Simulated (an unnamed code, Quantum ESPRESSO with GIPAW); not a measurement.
# H2SeO3: working out the 17O quadrupolar coupling

A plane-wave PAW calculation (PBEsol, the unnamed code) gives this electric field gradient, in 10²¹ V/m² and Cartesian axes, at one O site of H2SeO3 (atom 5; bound to Se; site symmetry 1):

```
      5.0790        7.4217       -6.9656
      7.4217       -2.9437       -5.5839
     -6.9656       -5.5839       -2.1354
```

17O has spin 5/2, Q = -0.02558 barn and |γ|/2π = 5.7742 MHz/T. The cell is the P2_12_12_1 form of a database entry, atoms relaxed, static and at 0 K. The PAW files were made for PBE.

**Task.** Find C_Q, η_Q and ν_Q, and the shift and width of the central transition under fast MAS at 16.4 T and 20 T.

1. The tensor is symmetric and traceless. Its eigenvalues, ordered by size, are V_xx = -6.0349, V_yy = -8.2510 and V_zz = 14.2858.

2. η_Q = (V_xx − V_yy)/V_zz = 0.155.

3. C_Q = eQV_zz/h. One unit of 10²¹ V/m² with one barn gives 24.18 MHz, so C_Q = 24.18 × −0.02558 × 14.2858 = -8.836 MHz. A spectrum shows its size, not its sign.

4. ν_Q = 3C_Q/[2I(2I−1)] = 1.325 MHz in size, and P_Q = |C_Q|√(1 + η²/3) = 8.871 MHz.

5. The resonances lie at ν0 = 94.70 and 115.48 MHz, so ν_Q/ν0 is 0.014 at most and second order holds. The centre of gravity moves by δ_Q = −(3/40)(P_Q/ν0)² F × 10⁶ ppm, with F = [I(I+1) − 3/4]/[I²(2I−1)²] = 0.08: -52.7 ppm at 16.4 T and -35.4 ppm at 20 T.

6. Summing the second-order term over orientations gives a full width of 118 ppm (11 kHz) and 79.2 ppm (9.1 kHz). In ppm both fall as 1/B²: (16.4/20)² = 0.672. The spinning rate must pass the static width for this shape to show cleanly.

Cost of the run (unnamed code, SCF and fields at the nuclei, PBEsol, H2SeO3, 24 atoms, k-mesh 4×3×2, cutoff 420 eV): 7.3 s of wall time on 4 threads of Arm Neoverse V1, shared host.

[Banner, clock, file and message-heading lines were taken out of the pw.x and gipaw.x logs.]

[Logs are printed without paths, hosts, clocks, repeated set-up lines and the standing remarks that a program may print on its own settings, such as how far it seeks lower states.]

[Hosts, paths, dates, database ids (printed as entryN), source tags and the programs' standing remarks are cut or masked in the printed files.]

[This study's Quantum ESPRESSO runs used a patched development version (8.0dev).]
